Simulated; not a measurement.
**MgCr2O4: parallel and opposed starts**

A self-consistent run ends on one state, which hangs on the start. Several orders of MgCr2O4 are therefore started and their energies compared.

Calculated with an electronic-structure code; PBE with U = 3.5 eV on Cr d; plane-wave spin-polarised DFT, collinear, default PAW files, self-consistent single point.

**What experiment says.**

“Manifolds of magnetic ordered states and excitations in the almost Heisenberg pyrochlore antiferromagnet MgCr2O4” (2018, arxiv:1803.01703) reports for MgCr2O4, tetragonal distorted spinel, by neutron diffraction (single crystals, multidomain): moment (ordered moment per Cr, k2=(1 0 1/2) phase, equal k1 and k2 amounts …) 2.08 ± 0.03 μB [assumes equal k1 and k2 phase amounts; fitted structure models incompatible with …].

Most raw output is cut from this account.

In doubt: warnings of the run leave room for a lower electronic state (step 2), so energies may not be the lowest and differences between runs may mislead.

### Step 1. The starting structure

It takes space group I4_1/amd (No. 141, tetragonal). Conventional cell: a = 5.892 Å, b = 5.892 Å, c = 8.317 Å, α = 90.00°, β = 90.00°, γ = 90.00°. Nearest to Mg lie 4 O at 1.93 Å. Nearest to Cr lie 6 O at 2.01 Å. O has 1 Mg at 1.93 Å and 3 Cr at 2.01 Å nearest. Farther neighbours and most contacts between anions are not listed.

### Step 2. Start 1: ferro ++++

The density is converged from the given moments; the state reached depends on that start.

All moments start parallel, the simplest order.

Contents of input.yaml:

```yaml
crystal:
  lattice:
    - [-2.945995, 2.945995, 4.158385]
    - [2.945995, -2.945995, 4.158385]
    - [2.945995, 2.945995, -4.158385]
  atoms:
    - { symbol: Mg, position: [0.75, 0.25, 0.5] }
    - { symbol: Mg, position: [0.0, 0.0, 0.0] }
    - { symbol: Cr, position: [0.375, 0.625, 0.75], spin: 3.0 }
    - { symbol: Cr, position: [0.375, 0.125, 0.75], spin: 3.0 }
    - { symbol: Cr, position: [0.875, 0.625, 0.25], spin: 3.0 }
    - { symbol: Cr, position: [0.375, 0.625, 0.25], spin: 3.0 }
    - { symbol: O, position: [0.1348, 0.8665, 0.2683] }
    - { symbol: O, position: [0.6165, 0.8482, 0.2317] }
    - { symbol: O, position: [0.5982, 0.8665, 0.7317] }
    - { symbol: O, position: [0.6165, 0.3848, 0.7683] }
    - { symbol: O, position: [0.6152, 0.3835, 0.2317] }
    - { symbol: O, position: [0.1335, 0.8652, 0.7317] }
    - { symbol: O, position: [0.1518, 0.3835, 0.7683] }
    - { symbol: O, position: [0.1335, 0.4018, 0.2683] }
magnetization:
  spin_polarized: true
kpoints:
  mp_grid: { grid: [8, 8, 8] }
hamiltonian:
  xc: pbe
  hubbard: { sites: [{ species: Cr, l: d, u_eff: 3.5 }] }
scf:
  occupations: { method: fermi_dirac, width: 0.1 }
checkpoint:
  write: ground.run
  compress: false
  write_wavefunctions: false
  write_every: 100000
```

The run is started by

```sh
dft run input.yaml --threads 4 --pin off --max-ram 15360MiB --backend cpu --events-out ev --progress --plain --runs-dir out
```

Elapsed: 37 s, on 4 threads of Arm Neoverse V2, shared host; peak memory 1.5 GiB; 2.4 min of CPU time.

Site moment by atom:

| atom | site moment (μB) |
| --- | --- |
| Mg1 | 0.00 |
| Mg2 | 0.00 |
| Cr3 | 2.50 |
| Cr4 | 2.50 |
| Cr5 | 2.50 |
| Cr6 | 2.50 |
| O7 | -0.02 |
| O8 | -0.02 |
| O9 | -0.02 |
| O10 | -0.02 |
| O11 | -0.02 |
| O12 | -0.02 |
| O13 | -0.02 |
| O14 | -0.02 |

The run ends ferromagnetic, with moments up to 2.50 μB.

### Step 3. Run 2 (antiferro ++−−)

Now an order with opposed moments, at the same cutoff and smearing.

The shells start from the occupation matrices of the lowest run so far, in the hope that the orders share one orbital state.

Contents of input.yaml:

```yaml
crystal:
  lattice:
    - [-2.945995, 2.945995, 4.158385]
    - [2.945995, -2.945995, 4.158385]
    - [2.945995, 2.945995, -4.158385]
  atoms:
    - { symbol: Mg, position: [0.75, 0.25, 0.5] }
    - { symbol: Mg, position: [0.0, 0.0, 0.0] }
    - { symbol: Cr, position: [0.375, 0.625, 0.75], spin: 3.0 }
    - { symbol: Cr, position: [0.375, 0.125, 0.75], spin: 3.0 }
    - { symbol: Cr, position: [0.875, 0.625, 0.25], spin: -3.0 }
    - { symbol: Cr, position: [0.375, 0.625, 0.25], spin: -3.0 }
    - { symbol: O, position: [0.1348, 0.8665, 0.2683] }
    - { symbol: O, position: [0.6165, 0.8482, 0.2317] }
    - { symbol: O, position: [0.5982, 0.8665, 0.7317] }
    - { symbol: O, position: [0.6165, 0.3848, 0.7683] }
    - { symbol: O, position: [0.6152, 0.3835, 0.2317] }
    - { symbol: O, position: [0.1335, 0.8652, 0.7317] }
    - { symbol: O, position: [0.1518, 0.3835, 0.7683] }
    - { symbol: O, position: [0.1335, 0.4018, 0.2683] }
magnetization:
  spin_polarized: true
kpoints:
  mp_grid: { grid: [8, 8, 8] }
hamiltonian:
  xc: pbe
  hubbard:
    occupation_matrices:
      a2_more:
        matrix:
          - [0.3324, 0.0, -0.0059, -0.0064, 0.0]
          - [0.0, 0.99, 0.0, 0.0, -0.0054]
          - [-0.0059, 0.0, 0.9907, -0.0006, 0.0]
          - [-0.0064, 0.0, -0.0006, 0.9903, 0.0]
          - [0.0, -0.0054, 0.0, 0.0, 0.3322]
      a2_less:
        matrix:
          - [0.2294, 0.0, 0.0047, 0.0062, 0.0]
          - [0.0, 0.0772, 0.0, 0.0, 0.0071]
          - [0.0047, 0.0, 0.0788, -0.001, 0.0]
          - [0.0062, 0.0, -0.001, 0.078, 0.0]
          - [0.0, 0.0071, 0.0, 0.0, 0.2299]
      a3_more:
        matrix:
          - [0.3324, 0.0059, 0.0, 0.0064, 0.0]
          - [0.0059, 0.9907, 0.0, -0.0006, 0.0]
          - [0.0, 0.0, 0.99, 0.0, 0.0054]
          - [0.0064, -0.0006, 0.0, 0.9903, 0.0]
          - [0.0, 0.0, 0.0054, 0.0, 0.3322]
      a3_less:
        matrix:
          - [0.2294, -0.0047, 0.0, -0.0062, 0.0]
          - [-0.0047, 0.0788, 0.0, -0.001, 0.0]
          - [0.0, 0.0, 0.0772, 0.0, -0.0071]
          - [-0.0062, -0.001, 0.0, 0.078, 0.0]
          - [0.0, 0.0, -0.0071, 0.0, 0.2299]
      a4_more:
        matrix:
          - [0.3324, 0.0, 0.0059, -0.0064, 0.0]
          - [0.0, 0.99, 0.0, 0.0, 0.0054]
          - [0.0059, 0.0, 0.9907, 0.0006, 0.0]
          - [-0.0064, 0.0, 0.0006, 0.9903, 0.0]
          - [0.0, 0.0054, 0.0, 0.0, 0.3322]
      a4_less:
        matrix:
          - [0.2294, 0.0, -0.0047, 0.0062, 0.0]
          - [0.0, 0.0772, 0.0, 0.0, -0.0071]
          - [-0.0047, 0.0, 0.0788, 0.001, 0.0]
          - [0.0062, 0.0, 0.001, 0.078, 0.0]
          - [0.0, -0.0071, 0.0, 0.0, 0.2299]
      a5_more:
        matrix:
          - [0.3324, -0.0059, 0.0, 0.0064, 0.0]
          - [-0.0059, 0.9907, 0.0, 0.0006, 0.0]
          - [0.0, 0.0, 0.99, 0.0, -0.0054]
          - [0.0064, 0.0006, 0.0, 0.9903, 0.0]
          - [0.0, 0.0, -0.0054, 0.0, 0.3322]
      a5_less:
        matrix:
          - [0.2294, 0.0047, 0.0, -0.0062, 0.0]
          - [0.0047, 0.0788, 0.0, 0.001, 0.0]
          - [0.0, 0.0, 0.0772, 0.0, 0.0071]
          - [-0.0062, 0.001, 0.0, 0.078, 0.0]
          - [0.0, 0.0, 0.0071, 0.0, 0.2299]
    sites:
      - { site: 2, l: d, u_eff: 3.5, starting_ns: [{ spin: up, occupation_matrix: a2_more }, { spin: down, occupation_matrix: a2_less }] }
      - { site: 3, l: d, u_eff: 3.5, starting_ns: [{ spin: up, occupation_matrix: a3_more }, { spin: down, occupation_matrix: a3_less }] }
      - { site: 4, l: d, u_eff: 3.5, starting_ns: [{ spin: up, occupation_matrix: a4_less }, { spin: down, occupation_matrix: a4_more }] }
      - { site: 5, l: d, u_eff: 3.5, starting_ns: [{ spin: up, occupation_matrix: a5_less }, { spin: down, occupation_matrix: a5_more }] }
scf:
  occupations: { method: fermi_dirac, width: 0.1 }
  lower_state_search: "off"
checkpoint:
  write: ground.run
  compress: false
  write_wavefunctions: false
  write_every: 100000
```

It took 64 s on 4 threads; peak memory 2.8 GiB; 4.2 min of CPU time.

Site moment by atom:

| atom | site moment (μB) |
| --- | --- |
| Mg1 | 0.00 |
| Mg2 | 0.00 |
| Cr3 | 2.47 |
| Cr4 | 2.47 |
| Cr5 | -2.47 |
| Cr6 | -2.47 |
| O7 | 0.01 |
| O8 | 0.01 |
| O9 | -0.01 |
| O10 | -0.01 |
| O11 | 0.01 |
| O12 | -0.01 |
| O13 | -0.01 |
| O14 | 0.01 |

The run ends antiferromagnetic, with moments up to 2.47 μB, 6.90 meV an atom below the first run in free energy.

### Step 4. Order 3, typed as ferri +++−

The shells start from the occupation matrices of the lowest run so far, in the hope that the orders share one orbital state.

Contents of input.yaml:

```yaml
crystal:
  lattice:
    - [-2.945995, 2.945995, 4.158385]
    - [2.945995, -2.945995, 4.158385]
    - [2.945995, 2.945995, -4.158385]
  atoms:
    - { symbol: Mg, position: [0.75, 0.25, 0.5] }
    - { symbol: Mg, position: [0.0, 0.0, 0.0] }
    - { symbol: Cr, position: [0.375, 0.625, 0.75], spin: 3.0 }
    - { symbol: Cr, position: [0.375, 0.125, 0.75], spin: 3.0 }
    - { symbol: Cr, position: [0.875, 0.625, 0.25], spin: 3.0 }
    - { symbol: Cr, position: [0.375, 0.625, 0.25], spin: -3.0 }
    - { symbol: O, position: [0.1348, 0.8665, 0.2683] }
    - { symbol: O, position: [0.6165, 0.8482, 0.2317] }
    - { symbol: O, position: [0.5982, 0.8665, 0.7317] }
    - { symbol: O, position: [0.6165, 0.3848, 0.7683] }
    - { symbol: O, position: [0.6152, 0.3835, 0.2317] }
    - { symbol: O, position: [0.1335, 0.8652, 0.7317] }
    - { symbol: O, position: [0.1518, 0.3835, 0.7683] }
    - { symbol: O, position: [0.1335, 0.4018, 0.2683] }
magnetization:
  spin_polarized: true
kpoints:
  mp_grid: { grid: [8, 8, 8] }
hamiltonian:
  xc: pbe
  hubbard:
    occupation_matrices:
      a2_more:
        matrix:
          - [0.3238, -0.0031, -0.0104, -0.0157, -0.0051]
          - [-0.0031, 0.9873, -0.0012, -0.0003, -0.0121]
          - [-0.0104, -0.0012, 0.9889, -0.0016, -0.0043]
          - [-0.0157, -0.0003, -0.0016, 0.9869, -0.0007]
          - [-0.0051, -0.0121, -0.0043, -0.0007, 0.3297]
      a2_less:
        matrix:
          - [0.2382, -0.001, 0.0026, 0.0016, 0.0026]
          - [-0.001, 0.0814, -0.0003, -0.0009, 0.0032]
          - [0.0026, -0.0003, 0.0801, 0.0, -0.0018]
          - [0.0016, -0.0009, 0.0, 0.0802, 0.0001]
          - [0.0026, 0.0032, -0.0018, 0.0001, 0.2355]
      a3_more:
        matrix:
          - [0.3238, 0.0104, 0.0031, 0.0157, -0.0051]
          - [0.0104, 0.9889, -0.0012, -0.0016, 0.0043]
          - [0.0031, -0.0012, 0.9873, -0.0003, 0.0121]
          - [0.0157, -0.0016, -0.0003, 0.9869, 0.0007]
          - [-0.0051, 0.0043, 0.0121, 0.0007, 0.3297]
      a3_less:
        matrix:
          - [0.2382, -0.0026, 0.001, -0.0016, 0.0026]
          - [-0.0026, 0.0801, -0.0003, 0.0, 0.0018]
          - [0.001, -0.0003, 0.0814, -0.0009, -0.0032]
          - [-0.0016, 0.0, -0.0009, 0.0802, -0.0001]
          - [0.0026, 0.0018, -0.0032, -0.0001, 0.2355]
      a4_more:
        matrix:
          - [0.3238, 0.0031, 0.0104, -0.0157, -0.0051]
          - [0.0031, 0.9873, -0.0012, 0.0003, 0.0121]
          - [0.0104, -0.0012, 0.9889, 0.0016, 0.0043]
          - [-0.0157, 0.0003, 0.0016, 0.9869, -0.0007]
          - [-0.0051, 0.0121, 0.0043, -0.0007, 0.3297]
      a4_less:
        matrix:
          - [0.2382, 0.001, -0.0026, 0.0016, 0.0026]
          - [0.001, 0.0814, -0.0003, 0.0009, -0.0032]
          - [-0.0026, -0.0003, 0.0801, 0.0, 0.0018]
          - [0.0016, 0.0009, 0.0, 0.0802, 0.0001]
          - [0.0026, -0.0032, 0.0018, 0.0001, 0.2355]
      a5_more:
        matrix:
          - [0.3238, -0.0104, -0.0031, 0.0157, -0.0051]
          - [-0.0104, 0.9889, -0.0012, 0.0016, -0.0043]
          - [-0.0031, -0.0012, 0.9873, 0.0003, -0.0121]
          - [0.0157, 0.0016, 0.0003, 0.9869, 0.0007]
          - [-0.0051, -0.0043, -0.0121, 0.0007, 0.3297]
      a5_less:
        matrix:
          - [0.2382, 0.0026, -0.001, -0.0016, 0.0026]
          - [0.0026, 0.0801, -0.0003, 0.0, -0.0018]
          - [-0.001, -0.0003, 0.0814, 0.0009, 0.0032]
          - [-0.0016, 0.0, 0.0009, 0.0802, -0.0001]
          - [0.0026, -0.0018, 0.0032, -0.0001, 0.2355]
    sites:
      - { site: 2, l: d, u_eff: 3.5, starting_ns: [{ spin: up, occupation_matrix: a2_more }, { spin: down, occupation_matrix: a2_less }] }
      - { site: 3, l: d, u_eff: 3.5, starting_ns: [{ spin: up, occupation_matrix: a3_more }, { spin: down, occupation_matrix: a3_less }] }
      - { site: 4, l: d, u_eff: 3.5, starting_ns: [{ spin: up, occupation_matrix: a4_more }, { spin: down, occupation_matrix: a4_less }] }
      - { site: 5, l: d, u_eff: 3.5, starting_ns: [{ spin: up, occupation_matrix: a5_less }, { spin: down, occupation_matrix: a5_more }] }
scf:
  occupations: { method: fermi_dirac, width: 0.1 }
  lower_state_search: "off"
checkpoint:
  write: ground.run
  compress: false
  write_wavefunctions: false
  write_every: 100000
```

It took 2.1 min on 4 threads; peak memory 4.4 GiB.

Site moment by atom:

| atom | site moment (μB) |
| --- | --- |
| Mg1 | 0.00 |
| Mg2 | 0.00 |
| Cr3 | 2.48 |
| Cr4 | 2.48 |
| Cr5 | 2.48 |
| Cr6 | -2.45 |
| O7 | -0.01 |
| O8 | -0.01 |
| O9 | -0.01 |
| O10 | -0.02 |
| O11 | -0.01 |
| O12 | -0.02 |
| O13 | -0.01 |
| O14 | -0.01 |

The run ends ferrimagnetic, with moments up to 2.48 μB, 5.26 meV an atom below the first run in free energy.

### Step 5. Run 4 (ferro ++++)

The same order again, its shells started from the orbital state of the lowest run.

input.yaml, as its differences from that of step 4:

```diff
@@ -11,3 +11,3 @@
     - { symbol: Cr, position: [0.875, 0.625, 0.25], spin: 3.0 }
-    - { symbol: Cr, position: [0.375, 0.625, 0.25], spin: -3.0 }
+    - { symbol: Cr, position: [0.375, 0.625, 0.25], spin: 3.0 }
     - { symbol: O, position: [0.1348, 0.8665, 0.2683] }
@@ -88,3 +88,3 @@
       - { site: 4, l: d, u_eff: 3.5, starting_ns: [{ spin: up, occupation_matrix: a4_more }, { spin: down, occupation_matrix: a4_less }] }
-      - { site: 5, l: d, u_eff: 3.5, starting_ns: [{ spin: up, occupation_matrix: a5_less }, { spin: down, occupation_matrix: a5_more }] }
+      - { site: 5, l: d, u_eff: 3.5, starting_ns: [{ spin: up, occupation_matrix: a5_more }, { spin: down, occupation_matrix: a5_less }] }
 scf:
```

Wall time 52 s (4 threads); peak memory 1.9 GiB; 3.4 min of CPU time.

The run ends ferromagnetic, with moments up to 2.50 μB.

It ends on the same state as the earlier run of this order.

### Step 6. Energies of the orders

Lowest of the starts tried; no proof of the ground state. Ranking, by row:

| typed order | final state | order kept | energy over the lowest (meV an atom) | energy (meV a magnetic atom) | largest moment (μB) | net moment (μB a cell) | atoms |
| --- | --- | --- | --- | --- | --- | --- | --- |
| antiferro ++-- | antiferromagnetic | yes | 0 | 0 | 2.466 | 0 | 14 |
| ferri +++- | ferrimagnetic | yes | 1.641 | 5.742 | 2.484 | 6 | 14 |
| ferro ++++ | ferromagnetic | yes | 6.902 | 24.16 | 2.502 | 12 | 14 |

### Step 7. Outcome

```
lowest state found                : antiferromagnetic (typed antiferro ++−−)
largest site moment in that state : 2.47 μB
net moment a cell in that state   : 0 μB
next state                        : ferrimagnetic, 5.74 meV a magnetic atom higher
```

**Reading.** Of the runs that finished, the antiferromagnetic state from the start «antiferro ++−−» lies lowest, with moments up to 2.47 μB, 5.7 meV a magnetic atom below the next, a ferrimagnetic state. The moments on Cr change by no more than 3 % between the orders, so they keep their size.

What this leaves open: Only 3 distinct end states were reached, which is no proof of the ground state: further patterns and wavevectors are not in the ranking. Computed site moments are spin alone, inside a sphere; measured ones hold the orbital part as well. The cell is a database entry; whether it is the phase that this substance takes at low temperature was not checked, so the results belong to this structure alone. The program's own search for lower states was off in the run that this rests on.

Calculation against experiment:

| quantity | measured | PBE with U = 3.5 eV on Cr d |
| --- | --- | --- |
| moment (Cr) (μB) | 2.08 | 2.47 (+18.6 %) |

Measured values from arxiv:1803.01703 (2018).

How well it matches: The moment is off by +18.6 %. No cell relaxation is part of this session.

[Logs and program files are shortened in this print: banners, set-up blocks, solver, clock and traceback lines can be left out without a mark of their own.]

[Logs are printed without paths, hosts, clocks, repeated set-up lines and the standing remarks that a program may print on its own settings, such as how far it seeks lower states.]

[Hosts, paths, dates, database ids (printed as entryN), source tags and the programs' standing remarks are cut or masked in the printed files.]

[Where a cell is said to come from a database of computed structures, the database is the Materials Project.]
